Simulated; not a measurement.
# Rh (Fm-3m): phonon-mediated transition temperature

What Tc do the phonons of Rh (Fm-3m) give, and how does it depend on μ*? The cell shown first is a relaxed one, from steps not shown here.

Program: an electronic-structure code. Level of theory: DFT PBE, scalar-relativistic, plane waves, PseudoDojo norm-conserving pseudopotentials, in the first sound run; inputs show where later runs differ. Results are calculated unless marked as measured.

## (1) The cell after earlier relaxation steps

Symmetry: Fm-3m, No. 225, cubic system. The conventional cell has a = 3.831 Å, b = 3.831 Å, c = 3.831 Å, α = 90.00°, β = 90.00°, γ = 90.00°. Nearest to Rh lie 12 Rh at 2.71 Å.

## (2) Resistivity: PseudoDojo files

The run that gives the couplings also evaluates McMillan's and Allen and Dynes's formulas and, where asked, the Eliashberg equations, over a range of μ*.

Input file input.yaml:

```yaml
crystal:
  lattice:
    - [0.0, 1.9156968496, 1.9156968496]
    - [1.9156968496, 0.0, 1.9156968496]
    - [1.9156968496, 1.9156968496, 0.0]
  atoms:
    - { symbol: Rh, position: [0.0, 0.0, 0.0] }
kpoints:
  mp_grid: { grid: [9, 9, 9] }
hamiltonian:
  xc: pbe
  pseudopotentials: { kind: nc, accuracy: standard }
scf:
  occupations: { method: methfessel_paxton, width: 0.2 }
output:
  eigenvalues: true
phonons:
  method: dfpt
  qmesh: [3, 3, 3]
  temperatures: { t_max: 1000, t_step: 50 }
  qpath:
    path:
      - [[0.0, 0.0, 0.0], [0.5, 0.0, 0.5], [0.625, 0.25, 0.625]]
      - [[0.375, 0.375, 0.75], [0.0, 0.0, 0.0], [0.5, 0.5, 0.5], [0.5, 0.25, 0.75], [0.5, 0.0, 0.5]]
    npoints: 10
  electrical_resistivity:
    mesh: [16, 16, 16]
    temperatures: [20.0, 50.0, 80.0, 100.0, 150.0, 200.0, 273.0, 300.0, 400.0, 500.0, 600.0, 800.0]
  superconductivity: { mesh: [16, 16, 16], eliashberg_equations: false }
```

The run is started by

```sh
> dft run input.yaml --threads 4 --pin off --max-ram 10240MiB --backend cpu --events-out ev --progress --plain --runs-dir out
```

Numbers of over 12 decimals in the logs are rounded to 6 here.

What it wrote:

```text
Engine: dft, x86_64-unknown-linux-gnu
Pseudopotentials: kind: nc
Pseudopotential: Rh, nc, valence charge 17, recommended cutoff 1197.300995 eV (normal), Rh.nc.paw (PseudoDojo's, or run here from an input of PseudoDojo's; its table is named by hamiltonian.pseudopotentials.accuracy)
Functional definition: PBE
  parameter kappa = 0.804
  parameter beta = 0.066725
  exchange = pbe_x(kappa = kappa, mu = beta*pi^2/3)
  correlation = pbe_c(beta = beta)
Crystal: 1 atoms, lattice volume = 14.061 Å³
Basis set: ecut = 1197.300995 eV, 1363 PW (Γ), exchange–correlation on 64×64×64 points (8 copies of the dense FFT grid, shifted against one another)
Bands: 13, of which v1, the nominal top of the filled ones, is band 9 counted from 1 (8 counted from 0)
Symmetry: 48 space group operations
k-points: 35 of 729
Non-local potential: Rh, projectors of the file, l = 0: 2, l = 1: 2, l = 2: 2
Initial density: superposition of atomic densities (chi_scale 0.1, normalization cell)
Initial wavefunctions: pseudopotential atomic-orbital guess
Functional: x = pbe(κ = 0.804, μ = 0.219515), c = pbe(β = 0.066725)
SCF iter   1: F=—  HF=-3192.074191 eV  |F-HF|=—  |Δ(HF+E_count)|=         —  Δρ=1.14e-1  dr2=1.65e0  ethr=3.10e-3  ⟨swp⟩=6.0  Hψ=2884  notcnv=0
preconditioner: auto → none  [insulator: Δε(μ)=0.149 eV  Ē_g=13.573 eV  σ=0.200 eV  W_gap=0.58  n_scr=0 (ndim 8)  ℏωp=29.7 eV  f_vac=0.000  D(μ)=0.45/eV (n_scr^D=0)  ε∞_Penn≈5.8]
SCF iter   2: F=—  HF=-3191.642325 eV  |F-HF|=—  |Δ(HF+E_count)|=   4.32e-1  S|Δr|=    0.00e0  Δρ=4.60e-2  dr2=1.49e-1  ethr=3.10e-3  ⟨swp⟩=3.0  Hψ=1323  notcnv=0  defer=2
SCF iter   3: F=—  HF=-3191.594622 eV  |F-HF|=—  |Δ(HF+E_count)|=   4.77e-2  S|Δr|=    0.00e0  Δρ=1.42e-2  dr2=7.99e-3  ethr=8.79e-4  ⟨swp⟩=2.1  Hψ=956  notcnv=0  defer=1
SCF iter   4: F=—  HF=-3191.593693 eV  |F-HF|=—  |Δ(HF+E_count)|=   9.29e-4  S|Δr|=    0.00e0  Δρ=1.64e-3  dr2=8.35e-5  ethr=4.70e-5  ⟨swp⟩=1.2  Hψ=494  notcnv=0  defer=1
SCF iter   5: F=—  HF=-3191.593689 eV  |F-HF|=—  |Δ(HF+E_count)|=   4.05e-6  S|Δr|=    0.00e0  Δρ=1.52e-4  dr2=8.29e-7  ethr=4.91e-7  ⟨swp⟩=2.5  Hψ=746  notcnv=0  defer=1
SCF iter   6: F=—  HF=-3191.593689 eV  |F-HF|=—  |Δ(HF+E_count)|=   8.60e-8  S|Δr|=    0.00e0  Δρ=2.96e-5  dr2=1.17e-8  ethr=4.87e-9  ⟨swp⟩=2.7  Hψ=844  notcnv=0  defer=1
SCF iter   7: F=—  HF=-3191.593689 eV  |F-HF|=—  |Δ(HF+E_count)|=   4.95e-9  S|Δr|=    0.00e0  Δρ=3.00e-6  dr2=3.28e-10  ethr=6.91e-11  ⟨swp⟩=2.5  Hψ=699  notcnv=0  defer=1
SCF iter   8: F=-3191.593689 eV  HF=-3191.593689 eV  |F-HF|=9.09e-13  |Δ(HF+E_count)|=  4.41e-11  S|Δr|=    0.00e0  Δρ=4.20e-7  dr2=4.90e-12  ethr=1.00e-12  ⟨swp⟩=9.5  Hψ=3081  notcnv=0
SCF 1 converged in 8 iterations: F = -3191.593689 eV  dr2 = 4.90e-12
NSCF: frozen V_eff on 35 k-points
NSCF: frozen V_eff on 75 k-points
DFPT response loops at q = (0, 0, 0) (fractional): preconditioner auto → Kerker (q_TF=auto, 2.816 Å⁻¹) (partly filled bands, converged f_vac=0.000); β = 1.00, the filter's whole step (`scf.mixing.beta` (0.50) is not read by the response loops under this deck's `scf.mixing.preconditioner`; to damp them name `kerker` or `kerker_dos`, under which they read `scf.mixing.beta`, and type it under 1.00, their step now; both keys bind the ground state too); Broyden in place of MSR1
NSCF: frozen V_eff on 810 k-points
DFPT response loops at q = (0, 0, 0.333333) (fractional): mixed as the last ones told, above
NSCF: frozen V_eff on 450 k-points
DFPT response loops at q = (0, 0.333333, 0.333333) (fractional): mixed as the last ones told, above
NSCF: frozen V_eff on 810 k-points
DFPT response loops at q = (0, 0.333333, -0.333333) (fractional): mixed as the last ones told, above
SCF iter   1: F=—  HF=-3192.074191 eV  |F-HF|=—  |Δ(HF+E_count)|=         —  Δρ=1.14e-1  dr2=1.65e0  ethr=3.10e-3  ⟨swp⟩=6.0  Hψ=2884  notcnv=0
SCF iter   2: F=—  HF=-3191.642325 eV  |F-HF|=—  |Δ(HF+E_count)|=   4.32e-1  S|Δr|=    0.00e0  Δρ=4.60e-2  dr2=1.49e-1  ethr=3.10e-3  ⟨swp⟩=3.0  Hψ=1323  notcnv=0  defer=2
SCF iter   3: F=—  HF=-3191.594622 eV  |F-HF|=—  |Δ(HF+E_count)|=   4.77e-2  S|Δr|=    0.00e0  Δρ=1.42e-2  dr2=7.99e-3  ethr=8.79e-4  ⟨swp⟩=2.1  Hψ=956  notcnv=0  defer=1
SCF iter   4: F=—  HF=-3191.593693 eV  |F-HF|=—  |Δ(HF+E_count)|=   9.29e-4  S|Δr|=    0.00e0  Δρ=1.64e-3  dr2=8.35e-5  ethr=4.70e-5  ⟨swp⟩=1.2  Hψ=494  notcnv=0  defer=1
SCF iter   5: F=—  HF=-3191.593689 eV  |F-HF|=—  |Δ(HF+E_count)|=   4.05e-6  S|Δr|=    0.00e0  Δρ=1.52e-4  dr2=8.29e-7  ethr=4.91e-7  ⟨swp⟩=2.5  Hψ=746  notcnv=0  defer=1
SCF iter   6: F=—  HF=-3191.593689 eV  |F-HF|=—  |Δ(HF+E_count)|=   8.60e-8  S|Δr|=    0.00e0  Δρ=2.96e-5  dr2=1.17e-8  ethr=4.87e-9  ⟨swp⟩=2.7  Hψ=844  notcnv=0  defer=1
SCF iter   7: F=—  HF=-3191.593689 eV  |F-HF|=—  |Δ(HF+E_count)|=   4.95e-9  S|Δr|=    0.00e0  Δρ=3.00e-6  dr2=3.28e-10  ethr=6.91e-11  ⟨swp⟩=2.5  Hψ=699  notcnv=0  defer=1
SCF iter   8: F=-3191.593689 eV  HF=-3191.593689 eV  |F-HF|=1.82e-12  |Δ(HF+E_count)|=  2.27e-11  S|Δr|=    0.00e0  Δρ=4.20e-7  dr2=4.88e-12  ethr=1.00e-12  ⟨swp⟩=4.0  Hψ=1454  notcnv=0
SCF 2 converged in 8 iterations: F = -3191.593689 eV  dr2 = 4.88e-12
NSCF: frozen V_eff on 35 k-points
NSCF: frozen V_eff on 72 k-points
[...]
SCF converged after 8 iterations
Stability not checked: this state was not tested for a lower state beside it, because cold or Methfessel-Paxton smearing, or corrected tetrahedra, fill the levels in a way that the test cannot read (fill_not_monotonic; see scf.lower_state_search)
Free energy (F): -3191.593689 eV
Harris-Foulkes:  -3191.593689 eV  (|F-HF|=9.09e-13)
Internal energy: -3191.596457 eV  (E = F + TS)
E sigma→0 (E₀):  -3191.594381 eV
Entropy (-TS):   0.002768 eV (2.768 meV/atom)
Fermi energy:    21.953093 eV
--- Per-component energies (eV) ---
  E_band       = -90.446891
  E_kinetic    = 1054.686251
  E_local      = -1959.397529  (includes V_loc(G=0)·N_el)
  E_nonlocal   = 194.488658
  E_hartree    = 523.190194
  E_xc         = -514.622543
  E_vxc        = -426.604653  (∫ρ·V_xc dr)
  E_ewald      = -2489.941488
  E_smearing   = 0.002768  (= −TS)
  E_closure    = -0.000000  (closes the sum)
  Σ components = -3191.593689   (vs F -3191.593689, Δ=0.00e0)
--- Band table (eV; the first three rows and the last of 35) ---
  k-point 0: bands = [... 5 lower, 19.0432, 19.0432, 19.0432, 21.0504, 21.0504, 38.2027, 43.4808, 43.4808]
  k-point 1: bands = [... 5 lower, 18.8569, 19.2148, 19.2148, 20.9683, 20.9683, 38.8169, 41.3047, 44.1418]
  k-point 2: bands = [... 5 lower, 18.7611, 19.4106, 19.4106, 21.0817, 21.0817, 37.8606, 39.7118, 45.7800]
[...]
273.00      4.6980e0             yes      4.6980e0      4.6980e0      4.6980e0        4.9120e0          4.5224e0
    300.00      5.2297e0             yes      5.2297e0      5.2297e0      5.2297e0        5.4625e0          5.0351e0
    400.00      7.1632e0             yes      7.1632e0      7.1632e0      7.1632e0        7.4714e0          6.9013e0
    500.00      9.0679e0              no      9.0679e0      9.0679e0      9.0679e0        9.4559e0          8.7426e0
    600.00      1.0962e1              no      1.0962e1      1.0962e1      1.0962e1        1.1433e1          1.0577e1
    800.00      1.4756e1              no      1.4756e1      1.4756e1      1.4756e1        1.5402e1          1.4260e1
  mean free path at 20 K (of a tensor a third of its trace): 94836 nm by what each carries, 80102 by the Fermi surface alone
  mean free path at 50 K (of a tensor a third of its trace): 429 nm by what each carries, 328 by the Fermi surface alone
  Hall coefficient in a weak field at 50 K (a third of the trace): 5.178e-11 m³/C (as a tensor it moves by 11.8 % between the two finest meshes); by each state's relaxation time: 5.122e-11 m³/C; by a constant relaxation time: 6.579e-11 m³/C
  mean free path at 80 K (of a tensor a third of its trace): 77.4 nm by what each carries, 61.2 by the Fermi surface alone
  Hall coefficient in a weak field at 80 K (a third of the trace): 6.456e-11 m³/C (as a tensor it moves by 10.6 % between the two finest meshes); by each state's relaxation time: 5.126e-11 m³/C; by a constant relaxation time: 6.615e-11 m³/C
  mean free path at 100 K (of a tensor a third of its trace): 42.8 nm by what each carries, 35.0 by the Fermi surface alone
  Hall coefficient in a weak field at 100 K (a third of the trace): 6.845e-11 m³/C (as a tensor it moves by 10.1 % between the two finest meshes); by each state's relaxation time: 5.048e-11 m³/C; by a constant relaxation time: 6.630e-11 m³/C
  mean free path at 150 K (of a tensor a third of its trace): 19.3 nm by what each carries, 16.6 by the Fermi surface alone
  Hall coefficient in a weak field at 150 K (a third of the trace): 7.048e-11 m³/C (as a tensor it moves by 9.4 % between the two finest meshes); by each state's relaxation time: 4.935e-11 m³/C; by a constant relaxation time: 6.643e-11 m³/C
  mean free path at 200 K (of a tensor a third of its trace): 12.7 nm by what each carries, 11.1 by the Fermi surface alone
  Hall coefficient in a weak field at 200 K (a third of the trace): 7.028e-11 m³/C (as a tensor it moves by 9.0 % between the two finest meshes); by each state's relaxation time: 4.894e-11 m³/C; by a constant relaxation time: 6.636e-11 m³/C
  mean free path at 273 K (of a tensor a third of its trace): 8.63 nm by what each carries, 7.59 by the Fermi surface alone
  Hall coefficient in a weak field at 273 K (a third of the trace): 6.977e-11 m³/C (as a tensor it moves by 8.7 % between the two finest meshes); by each state's relaxation time: 4.858e-11 m³/C; by a constant relaxation time: 6.601e-11 m³/C
  mean free path at 300 K (of a tensor a third of its trace): 7.75 nm by what each carries, 6.82 by the Fermi surface alone
  Hall coefficient in a weak field at 300 K (a third of the trace): 6.957e-11 m³/C (as a tensor it moves by 8.6 % between the two finest meshes); by each state's relaxation time: 4.845e-11 m³/C; by a constant relaxation time: 6.582e-11 m³/C
  mean free path at 400 K (of a tensor a third of its trace): 5.65 nm by what each carries, 4.98 by the Fermi surface alone
  Hall coefficient in a weak field at 400 K (a third of the trace): 6.874e-11 m³/C (as a tensor it moves by 8.5 % between the two finest meshes); by each state's relaxation time: 4.788e-11 m³/C; by a constant relaxation time: 6.489e-11 m³/C
  mean free path at 500 K (of a tensor a third of its trace): 4.46 nm by what each carries, 3.93 by the Fermi surface alone
  Hall coefficient in a weak field at 500 K (a third of the trace): 6.782e-11 m³/C (as a tensor it moves by 8.6 % between the two finest meshes); by each state's relaxation time: 4.724e-11 m³/C; by a constant relaxation time: 6.365e-11 m³/C
  mean free path at 600 K (of a tensor a third of its trace): 3.69 nm by what each carries, 3.25 by the Fermi surface alone
  Hall coefficient in a weak field at 600 K (a third of the trace): 6.689e-11 m³/C (as a tensor it moves by 8.8 % between the two finest meshes); by each state's relaxation time: 4.660e-11 m³/C; by a constant relaxation time: 6.221e-11 m³/C
  mean free path at 800 K (of a tensor a third of its trace): 2.75 nm by what each carries, 2.42 by the Fermi surface alone
  Hall coefficient in a weak field at 800 K (a third of the trace): 6.525e-11 m³/C (as a tensor it moves by 9.6 % between the two finest meshes); by each state's relaxation time: 4.551e-11 m³/C; by a constant relaxation time: 5.909e-11 m³/C
  the resistivity times a path that all electrons share, by the Fermi surface of the deck's mesh alone (a third of the trace): 3.564e-16 Ω·m²
  not converged in the mesh (λ; λ_tr; the resistivity at 20 K by 10.22 %; the resistivity at 50 K by 2.13 %; the resistivity at 500 K by 2.14 %; the resistivity at 600 K by 2.51 %; the resistivity at 800 K by 3.34 %): between neighbouring meshes, the two finest first, λ moves by 8.60 % and 53.05 %, λ_tr by 11.01 % and 45.15 % and the resistivity by up to 10.22 % and 97.99 %; an estimate, no bound, puts it up to 7.4e-7 % above the Boltzmann equation's exact value after up to 7 iterations (at most 30 are made, fewer where the estimate is under 1.0e-6 % of each spin channel's own resistivity)
  vibrations of 27 cells: unjudged by the run; compare a larger repeat
  the changes of the potential over all sites missed a rigid shift's by 0.00 % (the site terms' by 0.00 %)
  at the force constants' own smearing the fine mesh and the k-points of their solves give squared frequencies that differ by 9.5 % of the larger at the most, at (0, 0.3333, -0.3333)
--- Superconductivity: potentials and phonons of a 3×3×3 supercell ---
  pairing by harmonic phonons, in the closed forms alone; spin fluctuations are left out, and so is spin–orbit coupling
           mesh         λ    ħω_log (meV)  μ* declared at (meV)
       16×16×16    0.3724          21.039               21.686
          8×8×8    0.4044          20.985               21.614
          4×4×4    0.1899          21.410               22.432
  λ by the species' shares of the modes' patterns: Rh 0.3724
  transition temperature on the deck's mesh (K), isotropic and anisotropic, restricted to the Fermi surface (FSR) and over the full bandwidth (FBW), and the last with the density of states resolved in a narrower window:
        μ*   McMillan   Allen–Dynes      iso. FSR      iso. FBW    aniso. FSR    aniso. FBW  narrow window
      0.08      1.111         1.126             -             -             -             -              -
      0.10      0.664         0.672             -             -             -             -              -
      0.12      0.355         0.359             -             -             -             -              -
      0.13      0.245         0.248             -             -             -             -              -
      0.14      0.162         0.164             -             -             -             -              -
      0.16      0.060         0.060             -             -             -             -              -
      0.20      0.002         0.003             -             -             -             -              -
  not judged without the Eliashberg equations: between neighbouring meshes, the two finest first, λ moves by 8.60 % and 53.05 %
  vibrations of 27 cells: unjudged by the run; compare a larger repeat
  the changes of the potential over all sites missed a rigid shift's by 0.00 % (the site terms' by 0.00 %)
  at the force constants' own smearing the fine mesh and the k-points of their solves give squared frequencies that differ by 9.5 % of the larger at the most, at (0, 0.3333, -0.3333)
```

It took 61 s on 4 threads of AMD EPYC 9R14 (Zen 4), shared host; peak memory 1.5 GiB.

This step gave:

| Property | Result |
| --- | --- |
| volume per atom | 14.06 Å³ |
| metallic on mesh | yes |
| gap on the k-mesh | 0 eV |
| zero point energy | 0.03013 eV/cell |
| share of imaginary modes in the plain interpolation between solved wavevectors | 0 |
| highest frequency, solved or plainly interpolated | 244.4 cm⁻¹ |
| Debye temperature (second moment) | 309 K |
| resistivity at 300 K | 5.23 μΩ cm |
| coupling constant λ | 0.3724 |
| density of states at the Fermi level | 0.6613 states/eV a spin and cell |
| log mean phonon energy ħω_log | 21.04 meV |
| transport coupling constant λ_tr | 0.4113, 0.4113, 0.4113 (xx, yy, zz) |
| Drude plasma energy | 9.268, 9.268, 9.268 eV (xx, yy, zz) |
| resistivity times mean free path | 3.564, 3.564, 3.564 × 10⁻¹⁶ Ω m² (xx, yy, zz) |
| second-moment phonon energy ħω₂ | 21.69 meV |
| coupling λ by branch | 0.135, 0.134, 0.103 (branches by rank of frequency) |

Transition temperatures:

```csv
μ*,McMillan Tc (K),Allen–Dynes Tc (K)
0.08,1.11,1.13
0.1,0.664,0.672
0.12,0.355,0.359
0.13,0.245,0.248
0.14,0.162,0.164
0.16,0.0597,0.0602
0.2,0.0025,0.00252
```

[end of part 1 of 2]

[Logs are printed without paths, hosts, clocks, repeated set-up lines and the standing remarks that a program may print on its own settings, such as how far it seeks lower states.]

[Hosts, paths, dates, database ids (printed as entryN), source tags and the programs' standing remarks are cut or masked in the printed files.]
